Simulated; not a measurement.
# Charge state −1 of Te_O in SiO2 (P4_2/mnm), part 2 of 2

How does the lattice of SiO2 (P4_2/mnm) respond to Te_O at charge −1, and which states lie at the filling edge? The model is a cell of 96 host atoms with 1 O taken out and 1 Te put in.

Plane-wave PAW DFT, r2SCAN; relaxation and single points of a defect supercell at fixed charge in a uniform background.

So far. Step 2 (Relaxation, r2SCAN): Among the bonds that opened: O44–Si28 1.76 to 2.43 Å; O55–Si28 1.76 to 2.43 Å.

## (3) Single point on the relaxed structure

Level of this step: plane-wave PAW DFT, r2SCAN; single point of a charged defect supercell on the structure relaxed with r2SCAN; PAW set soft_1.

Defect states can disperse in a cell of this size, so the energy is taken again at a 2×2×2 shifted mesh, on the relaxed structure. This run also reports how far each state near the gap is spread, and the spin density at the nuclei.

The sampling is now a 2×2×2 shifted mesh.

Contents of qm1_M1.point/input.yaml:

```yaml
crystal:
  checkpoint: "../qm1_M1.relax.run"
  host: checkpoint
total_charge: -1
basis:
  ecutwfc: 500
  xc_grid: 2
hamiltonian:
  xc: r2scan
  pseudopotentials: { kind: paw, paw: { folder: soft_1 } }
kpoints:
  mp_grid: { grid: [2, 2, 2], shift: [0.5, 0.5, 0.5] }
magnetization:
  spin_polarized: true
  initial_magnetization: 1
  spin_locking: { lock_magnetization: hard }
scf:
  occupations: { method: fermi_dirac, width: 0.01 }
  max_iter: 60
output:
  forces: true
  eigenvalues: true
  charged_corrections:
    epsilon: [3.41, 3.41, 3.58]
    static_epsilon: [11.6, 11.6, 9.01]
    defect_position: [0.528052, 0.721948, 0.375]
  eigenstates: { localisation: true }
  populations: true
  efg: {}
  band_densities: [{ bands: [v1, v1] }, { bands: [c1, c1] }]
  write_density: true
  write_potential: true
  volumetric_format: npy
checkpoint:
  read: "../qm1_M1.relax.run"
  write: "../qm1_M1.point.run"
  compress: false
  write_wavefunctions: false
  write_every: 100000
```

Run with:

```console
> dft run input.yaml --threads 8 --pin off --max-ram 22609MiB --backend cpu --events-out ev --progress --plain --runs-dir out
```

Numbers of over 12 decimals in the logs are rounded to 6 here.

The program printed:

```text
[...]
crystal.checkpoint: the structure is that of <dir>, a `relax` run, at its step 17: its result, under r2scan at a charge of -1 e; 96 atoms read, 0 with a starting moment; crystal.structure_sha256 for this input is
Te: output.efg is read without spin–orbit coupling, which moves field gradients at and beside such atoms by some per cent and up to a factor of two; PAW files take it under magnetization.noncollinear and magnetization.spin_orbit
[...]
Crystal: 96 atoms, lattice volume = 747.688 Å³
Basis set: ecut = 500 eV, 18959 PW (Γ), exchange–correlation on 150×150×180 points (8 copies of the dense FFT grid, shifted against one another)
Bands: 358, of which v1, the nominal top of the filled ones, is band 262 counted from 1 (261 counted from 0)
Symmetry: 1 space group operations
[...]
k-points: 4 of 8 (time reversal used)
[...]
Stability of the state it starts from, as read at its close in the collinear treatment: not read, because the mixer in use, unlike msr1, does not test its closes by its own steps (another_mixer); its run was given moments
Starting moments: Σ|m| = 1 μB on 96 of 96 sites; this step starts from the density that it was given
[...]
SCF iter   9: F=-63343.176898 eV  HF=-63343.176898 eV  |F-HF|=1.67e-9  |Δ(HF+E_count)|=   1.69e-8  Δρ=8.24e-7 (↑7.99e-7 ↓8.24e-7)  dr2=1.22e-8  dr2_τ=2.07e-10  dr2_m=1.40e-10  M=1.000 μB ∫|m|=1.113 μB  ethr=1.32e-11  ⟨swp⟩=8.5  Hψ=15198  notcnv=0
SCF 1 converged in 9 iterations: F = -63343.176898 eV  dr2 = 1.22e-8
[...]
this state was not tested for a lower state beside it, because the mixer in use, unlike msr1, does not test its closes by its own steps (another_mixer; see scf.mixing.algorithm and scf.lower_state_search)
SCF converged after 9 iterations
Magnetization: 1.0000 μB (262.0000 up, 261.0000 down)
Absolute magnetization: 1.1199 μB (∫|ρ↑−ρ↓|, with the PAW one-centre terms)
[...]
Per-site moments (μB) at R_I (Å): [(0.00020622, 0.694712), (0.0016217, 0.703480), (4.490906751275594e-5, 0.716854), [... 93 left out ...]
Free energy (F): -63343.176898 eV
[...]
Internal energy: -63343.176898 eV  (E = F + TS)
E sigma→0 (E₀):  -63343.176898 eV
Fermi energy:    17.073756 (↑ 17.122148, ↓ 15.502753) eV
[...]
--- Forces (eV/Å), atoms counted from 1 ---
  atom   1  Si     0.00757398    -0.00322894    -0.02138101
  atom   2  Si    -0.01611336     0.02176947    -0.03098878
  [... 25 atoms left out ...]
  atom  28  Si    -0.00612324     0.05884619    -0.01250467
  [... 24 atoms left out ...]
  atom  53  O     -0.06995093    -0.06510653     0.01166054
  [... 20 atoms left out ...]
  atom  74  Si     0.02782723    -0.03252584    -0.05509205
  [... 3 atoms left out ...]
  atom  78  O      0.00132837     0.02164219     0.01619048
  atom  79  O     -0.00438533     0.00656416    -0.01341117
  atom  80  O      0.01323958     0.03238104     0.03029055
  atom  81  Te    -0.02574372    -0.02472066    -0.00484896
  [... 1 atom left out ...]
  atom  83  O     -0.10469240     0.08555717     0.00057432
  [... 1 atom left out ...]
  atom  85  Si     0.02615216    -0.02670767     0.04959758
  [... 3 atoms left out ...]
  atom  89  O     -0.01768919     0.01117655    -0.01844463
  [... 7 atoms left out ...]
  max |Σ_I F_I| component: 7.32e-3 eV/Å
--- PAW observables at the nuclei: V_zz in 10²¹ V/m², potentials from the cell's mean, atoms counted from 1 ---
  [... 54 lines on atoms farther from the defect left out ...]
  atom  28  Si V_zz =    -4.381798   η = 0.7674   by run symmetry: allowed
            electrostatic potential = -1363.893794 V   contact ρ = 12854.000994 e/Å³   contact ρ_s (e/Å³): all electrons +9.715199, valence +9.630228
  [... 48 lines on atoms farther from the defect left out ...]
  atom  53  O  V_zz =   -11.544182   η = 0.3284   by run symmetry: allowed
[...]
atom  74  Si V_zz =    -8.982883   η = 0.0997   by run symmetry: allowed
[...]
atom  78  O  V_zz =   -10.873454   η = 0.3265   by run symmetry: allowed
[...]
atom  79  O  V_zz =   -11.114367   η = 0.1641   by run symmetry: allowed
[...]
atom  80  O  V_zz =   -11.122659   η = 0.1644   by run symmetry: allowed
[...]
atom  81  Te V_zz =   -49.837259   η = 0.0658   by run symmetry: allowed
[...]
atom  83  O  V_zz =   -10.364704   η = 0.2007   by run symmetry: allowed
[...]
atom  85  Si V_zz =    -8.994266   η = 0.0912   by run symmetry: allowed
[...]
atom  89  O  V_zz =   -10.838058   η = 0.3347   by run symmetry: allowed
[...]
F Makov-Payne    = n/a  (the rows are of the electrons' constant alone; dft place-levels tells what screens the charge)
[...]
--- Band table (eV; the first three rows and the last of 8) ---
[...]
[... further k-points left out ...]
--- Löwdin populations: 96 sites ---
  site symbol       q [e]    m [muB]
     0     Si      2.3405     0.0006
     1     Si      2.3308     0.0025
  [... 25 atoms left out ...]
    27     Si      2.8938     0.4952
  [... 24 atoms left out ...]
    52      O      6.7256     0.0027
  [... 20 atoms left out ...]
    73     Si      2.6947     0.0467
  [... 3 atoms left out ...]
    77      O      6.7725     0.0061
    78      O      6.7364     0.0005
    79      O      6.7365     0.0004
    80     Te     15.4640     0.0709
  [... 1 atom left out ...]
    82      O      6.7457     0.0290
  [... 1 atom left out ...]
    84     Si      2.6959     0.0489
  [... 3 atoms left out ...]
    88      O      6.7729     0.0062
  [... 7 atoms left out ...]
  spilling = 0.012266 (of n_electrons = 523.000000)
--- Band densities, each state counted as filled ---
  window                                       electrons  max residual (eV)  cut levels
  bands: [v1, v1]                    1.000000 + 1.000000             9.7e-5           0
  bands: [c1, c1]                    1.000000 + 1.000000             1.4e-4           0
```

The job ended after 4 min (8 threads of Arm Neoverse V2, shared host; peak memory 12 GiB).

Under r2SCAN at a 2×2×2 shifted mesh the largest force component on this structure is 0.10 eV/Å, so it isn't at rest in these settings.

From eigenstates.tsv, first k-point; energies on the run's zero. The participation number counts the atoms that a state is spread over, of 96; bands count from 0.

| spin | band | energy (eV) | occupation | participation | largest share on | share |
| --- | --- | --- | --- | --- | --- | --- |
| down | 255 | 9.856 | 1.00 | 19.6 | O55 | 0.17 |
| down | 256 | 9.952 | 1.00 | 17.2 | O44 | 0.16 |
| down | 257 | 10.383 | 1.00 | 45.0 | O55 | 0.06 |
| down | 258 | 11.596 | 1.00 | 10.1 | Te81 | 0.21 |
| down | 259 | 12.145 | 1.00 | 8.1 | Te81 | 0.28 |
| down | 260 | 13.581 | 1.00 | 4.3 | Te81 | 0.46 |
| down | 261 | 17.424 | 0.00 | 84.0 | Si28 | 0.03 |
| down | 262 | 18.208 | 0.00 | 15.9 | Si28 | 0.20 |
| down | 263 | 18.372 | 0.00 | 48.9 | Si28 | 0.09 |
| down | 264 | 18.409 | 0.00 | 21.1 | Te81 | 0.13 |
| down | 265 | 18.665 | 0.00 | 33.1 | Si28 | 0.11 |
| up | 256 | 9.921 | 1.00 | 21.1 | O44 | 0.13 |
| up | 257 | 10.369 | 1.00 | 47.3 | O55 | 0.05 |
| up | 258 | 11.420 | 1.00 | 10.7 | Te81 | 0.18 |
| up | 259 | 12.047 | 1.00 | 8.3 | Te81 | 0.28 |
| up | 260 | 13.484 | 1.00 | 4.3 | Te81 | 0.46 |
| up | 261 | 16.651 | 1.00 | 7.6 | Si28 | 0.31 |
| up | 262 | 17.521 | 0.00 | 74.7 | Si28 | 0.04 |
| up | 263 | 18.209 | 0.00 | 16.4 | Te81 | 0.15 |
| up | 264 | 18.331 | 0.00 | 54.3 | Si28 | 0.08 |
| up | 265 | 18.633 | 0.00 | 33.6 | Si28 | 0.11 |
| up | 266 | 18.890 | 0.00 | 49.6 | Si13 | 0.06 |

Under r2SCAN at the first k-point of a 2×2×2 shifted mesh, the highest filled state is spin up, spread over 8 of 96 atoms, and the lowest empty one, 0.77 eV above it, is spin down, spread over 84 of 96 atoms.

Löwdin populations of the atoms near the centre, and their excess over far atoms of the same element, which can also hold differences between inequivalent host sites (the log counts sites from 0):

| atom | distance from the centre (Å) | electrons | excess |
| --- | --- | --- | --- |
| Te81 | 0.50 | 15.464 | - |
| Si74 | 1.96 | 2.695 | 0.352 |
| Si85 | 1.97 | 2.696 | 0.354 |
| Si28 | 2.34 | 2.894 | 0.552 |
| O83 | 2.45 | 6.746 | 0.006 |
| O80 | 2.60 | 6.737 | -0.003 |
| O79 | 2.60 | 6.736 | -0.004 |
| O78 | 2.70 | 6.772 | 0.033 |

The largest moments in the atoms' spheres: Si28 0.10, O11 0.05, Te81 0.03, O83 0.03, O55 0.03, O44 0.03 μB.

Contact couplings A = (2/3) μ0 ge μB gN μN ρs / (2S h), for each element's most abundant magnetic isotope:

| atom | isotope | distance from the centre (Å) | contact spin density (e/Å³) | A (MHz) |
| --- | --- | --- | --- | --- |
| Te81 | 125Te | 0.50 | 11.5 | -2418.6 |
| Si28 | 29Si | 2.34 | 9.72 | -1279.5 |
| Si85 | 29Si | 1.97 | 2.41 | -317.3 |
| Si74 | 29Si | 1.96 | 2.32 | -305.0 |
| O11 | 17O | 3.85 | 1.74 | -156.7 |
| O83 | 17O | 2.45 | 1.45 | -130.3 |
| Si52 | 29Si | 4.14 | 0.618 | -81.4 |
| O55 | 17O | 2.82 | 0.423 | -38.0 |
| O44 | 17O | 2.82 | 0.418 | -37.5 |
| Si49 | 29Si | 3.76 | 0.211 | -27.8 |

Spin density in the ab plane at fractional z = 0.375, through the centre, with atoms of Si and O and Te within 0.45 Å of it.

Values in e/Å³, 13 rows by 16 columns, each cell a mean:
```
0.00 0.00 0.00 0.00 0.03 0.20 0.14 0.01 0.00 0.00 0.00 0.00 0.00 0.00 0.00 0.00
0.00 0.00 0.00 0.00 0.03 0.13 0.15 0.01 0.01 0.01 0.00 0.00 0.00 0.00 0.00 0.00
0.00 0.00 0.00 0.01 0.00 0.00 0.00 0.00 0.01 0.00 0.00 0.00 0.00 0.00 0.00 0.00
0.00 0.00 0.00 0.01 0.00 0.00 0.02 0.04 0.01 0.00 0.01 0.01 0.01 0.00 0.00 0.00
0.00 0.00 0.00 0.00 0.00 0.00 0.01 0.01 0.00 0.01 0.03 0.02 0.00 0.00 0.00 0.00
0.00 0.00 0.00 0.00 0.00 0.00 0.00 0.00 0.00 0.01 0.01 0.04 0.01 0.00 0.00 0.00
0.00 0.00 0.00 0.00 0.00 0.00 0.00 0.00 0.00 0.00 0.00 0.03 0.01 0.00 0.00 0.00
0.00 0.00 0.00 0.00 0.00 0.00 0.00 0.00 0.00 0.00 0.00 0.00 0.01 0.01 0.00 0.00
0.00 0.00 0.00 0.00 0.00 0.00 0.00 0.00 0.00 0.00 0.00 0.00 0.00 0.00 0.00 0.00
0.00 0.00 0.00 0.00 0.00 0.00 0.00 0.00 0.00 0.00 0.00 0.00 0.00 0.00 0.00 0.00
0.01 0.00 0.00 0.00 0.00 0.00 0.00 0.00 0.00 0.00 0.00 0.00 0.00 0.00 0.00 0.00
0.00 0.01 0.01 0.01 0.00 0.00 0.00 0.00 0.00 0.00 0.00 0.00 0.00 0.00 0.00 0.00
0.00 0.00 0.01 0.12 0.03 0.03 0.01 0.03 0.01 0.01 0.00 0.00 0.00 0.00 0.00 0.00
```
Columns run along a (9.9 Å), rows up along b (9.9 Å). Atoms in or near the plane, at fractional coordinates: Si at (0.38, 0.37), O at (0.25, 0.25), O at (0.00, 0.00), O at (0.02, 0.23), O at (0.20, 0.05), Si at (0.34, 0.91), O at (0.22, 0.75), O at (0.00, 0.50), O at (0.03, 0.72), O at (0.22, 0.52), Si at (0.88, 0.37), O at (0.75, 0.24), O at (0.52, 0.04), O at (0.53, 0.23) and more.

Electrostatic potential energy in the ab plane at fractional z = 0.375, through the centre, with atoms of Si and O and Te within 0.45 Å of it. With pseudopotentials it is smooth inside the atoms' cores, unlike the true potential.

Ten even steps from '0' (-28 eV) to '9' (16 eV), each cell a mean:
```
0489864446899536899743666630
4799986112589999999998511244
8999986212268888999998415316
8999986421365334799998623215
7899941146673364379973243236
1269840038884499348961027774
0027864359997345248874248983
2027777899999753468888889997
7678778899999988888889999999
8777755899999988888778999999
6777500279998777777213899986
1588710058983126787100489830
0489973366673004888621366740
4799999751124336999987511254
8999999841532689999998415326
8999998751331689999987623315
5799983135223667999842353235
0168872005777401588720058772
0027775226999500167752269983
3247777889999842377777899997
8778778999999987787788999999
8777324899999887777447999998
6777100499997336776001799975
1688400389996104787200489820
```
Columns run along a (9.9 Å; values clipped at the 3rd and 97th percentile), rows up along b (9.9 Å). Atoms in or near the plane, at fractional coordinates: Si at (0.38, 0.37), O at (0.25, 0.25), O at (0.00, 0.00), O at (0.02, 0.23), O at (0.20, 0.05), Si at (0.34, 0.91), O at (0.22, 0.75), O at (0.00, 0.50), O at (0.03, 0.72), O at (0.22, 0.52), Si at (0.88, 0.37), O at (0.75, 0.24), O at (0.52, 0.04), O at (0.53, 0.23) and more.

Valence density in the ab plane at fractional z = 0.375, through the centre, with atoms of Si and O and Te within 0.45 Å of it. It is the smooth field of the valence electrons, not physical close to the nuclei.

Values in units of 1e0 e/Å³, 13 rows by 16 columns, each cell a mean:
```
3.0 0.4 0.3 0.9 0.7 0.4 0.3 0.9 1.4 0.4 0.2 1.0 1.3 0.5 0.6 3.0
0.4 0.1 0.2 0.5 0.5 0.4 0.7 0.6 0.6 0.3 0.1 0.2 0.4 0.3 0.2 0.4
1.3 0.4 0.5 3.1 2.8 0.6 0.7 2.6 7.0 1.9 0.3 0.9 3.2 1.7 0.4 0.9
6.1 2.5 0.5 1.9 2.4 0.5 0.3 1.3 5.7 2.5 0.5 0.7 3.0 2.0 0.4 1.5
1.6 1.2 0.4 0.5 0.3 0.1 0.1 0.2 0.5 0.5 0.4 0.3 0.3 0.2 0.1 0.3
0.7 0.3 1.1 3.8 1.7 0.2 0.2 0.7 0.5 0.3 0.8 2.7 1.5 0.2 0.3 0.9
3.6 0.5 0.7 4.0 2.9 0.5 0.7 4.0 3.3 0.5 0.7 4.3 3.9 0.6 0.7 4.0
1.3 0.3 0.1 0.3 0.5 0.3 0.4 1.4 1.5 0.3 0.1 0.4 0.8 0.4 0.3 1.1
0.5 0.1 0.2 0.9 1.4 0.5 0.2 0.5 0.5 0.2 0.1 0.8 1.3 0.5 0.2 0.6
4.9 1.4 0.3 2.1 5.0 1.5 0.3 1.4 4.8 2.0 0.4 1.9 4.8 1.6 0.4 1.9
3.6 1.7 0.4 0.5 1.1 0.5 0.1 0.6 3.4 2.2 0.4 0.5 1.2 0.6 0.1 0.8
0.4 0.5 1.5 2.1 0.4 0.1 0.2 0.5 0.6 0.4 0.6 1.5 0.7 0.1 0.1 0.3
1.9 0.5 2.5 5.8 1.6 0.2 0.4 2.6 2.9 0.6 1.1 5.6 3.6 0.4 0.6 3.0
```
Columns run along a (9.9 Å), rows up along b (9.9 Å). Atoms in or near the plane, at fractional coordinates: Si at (0.38, 0.37), O at (0.25, 0.25), O at (0.00, 0.00), O at (0.02, 0.23), O at (0.20, 0.05), Si at (0.34, 0.91), O at (0.22, 0.75), O at (0.00, 0.50), O at (0.03, 0.72), O at (0.22, 0.52), Si at (0.88, 0.37), O at (0.75, 0.24), O at (0.52, 0.04), O at (0.53, 0.23) and more.

From the caveats of place-levels on the r2SCAN run of this state at a 2×2×2 shifted mesh, each cut to its opening words:

- charge −1 (1 μB): flagged: stability check not made

## (4) Summary of results

| Quantity | Value |
| --- | --- |
| charge | −1 |
| total moment | 1.00 μB, locked in the input |
| energy gained in the first finished relaxation of this state as set up | 23.85 eV, from the randomly displaced start |
| largest displacement from the ideal sites | 0.70 Å |
| neighbours of Te81 | Si 2.20, Si 2.23, Si 2.23, O 2.46, O 2.46, O 2.59, O 2.59 Å |
| move of Te81 off its site | 0.50 Å |
| highest filled state at the first k-point | spin up, spread over 8 of 96 atoms |
| lowest empty state at the first k-point | 0.77 eV above it, spin down, spread over 84 of 96 atoms |
| largest contact hyperfine coupling | -2419 MHz (125Te, Te81) |

What this shows: At charge −1 the cell relaxes by 23.85 eV from its start (a figure that depends in part on that start) in its first finished relaxation; after the last one (r2SCAN) atoms stand up to 0.70 Å from the ideal sites; at the first k-point the highest filled state is spread over 8 of 96 atoms and the lowest empty one lies 0.77 eV above it. place-levels (r2SCAN) holds charge −1 at 1 μB, and puts (0/−1) at 6.75 eV above the valence top, with a gap of 6.53 eV. The energy fell by 23.847 eV from the randomly displaced start; against the sites as typed, Si28 ends farthest off, by 0.70 Å, once the mean shift is taken out. Against a neutral run at the same places, place-levels reads the difference in charge as narrow (1.26 Å where it is widest against the cell, wide from 1.37 Å); the carrier so read can be that of either run. What this leaves open: r2SCAN makes the gap too small and tends to spread out bound carriers; spin–orbit coupling, which can matter with heavy atoms, is left out; force components of up to 0.10 eV/Å remain in a run at the final settings.

[Logs are printed without paths, hosts, clocks, repeated set-up lines and the standing remarks that a program may print on its own settings, such as how far it seeks lower states.]

[Hosts, paths, dates, database ids (printed as entryN), source tags and the programs' standing remarks are cut or masked in the printed files.]

[A defect's name tells the site on which it was built; relaxed atoms can leave that site.]

[For some hosts the program warned that the k-mesh of the response run may be too coarse for force constants and the static dielectric constant; such warnings are not shown here.]
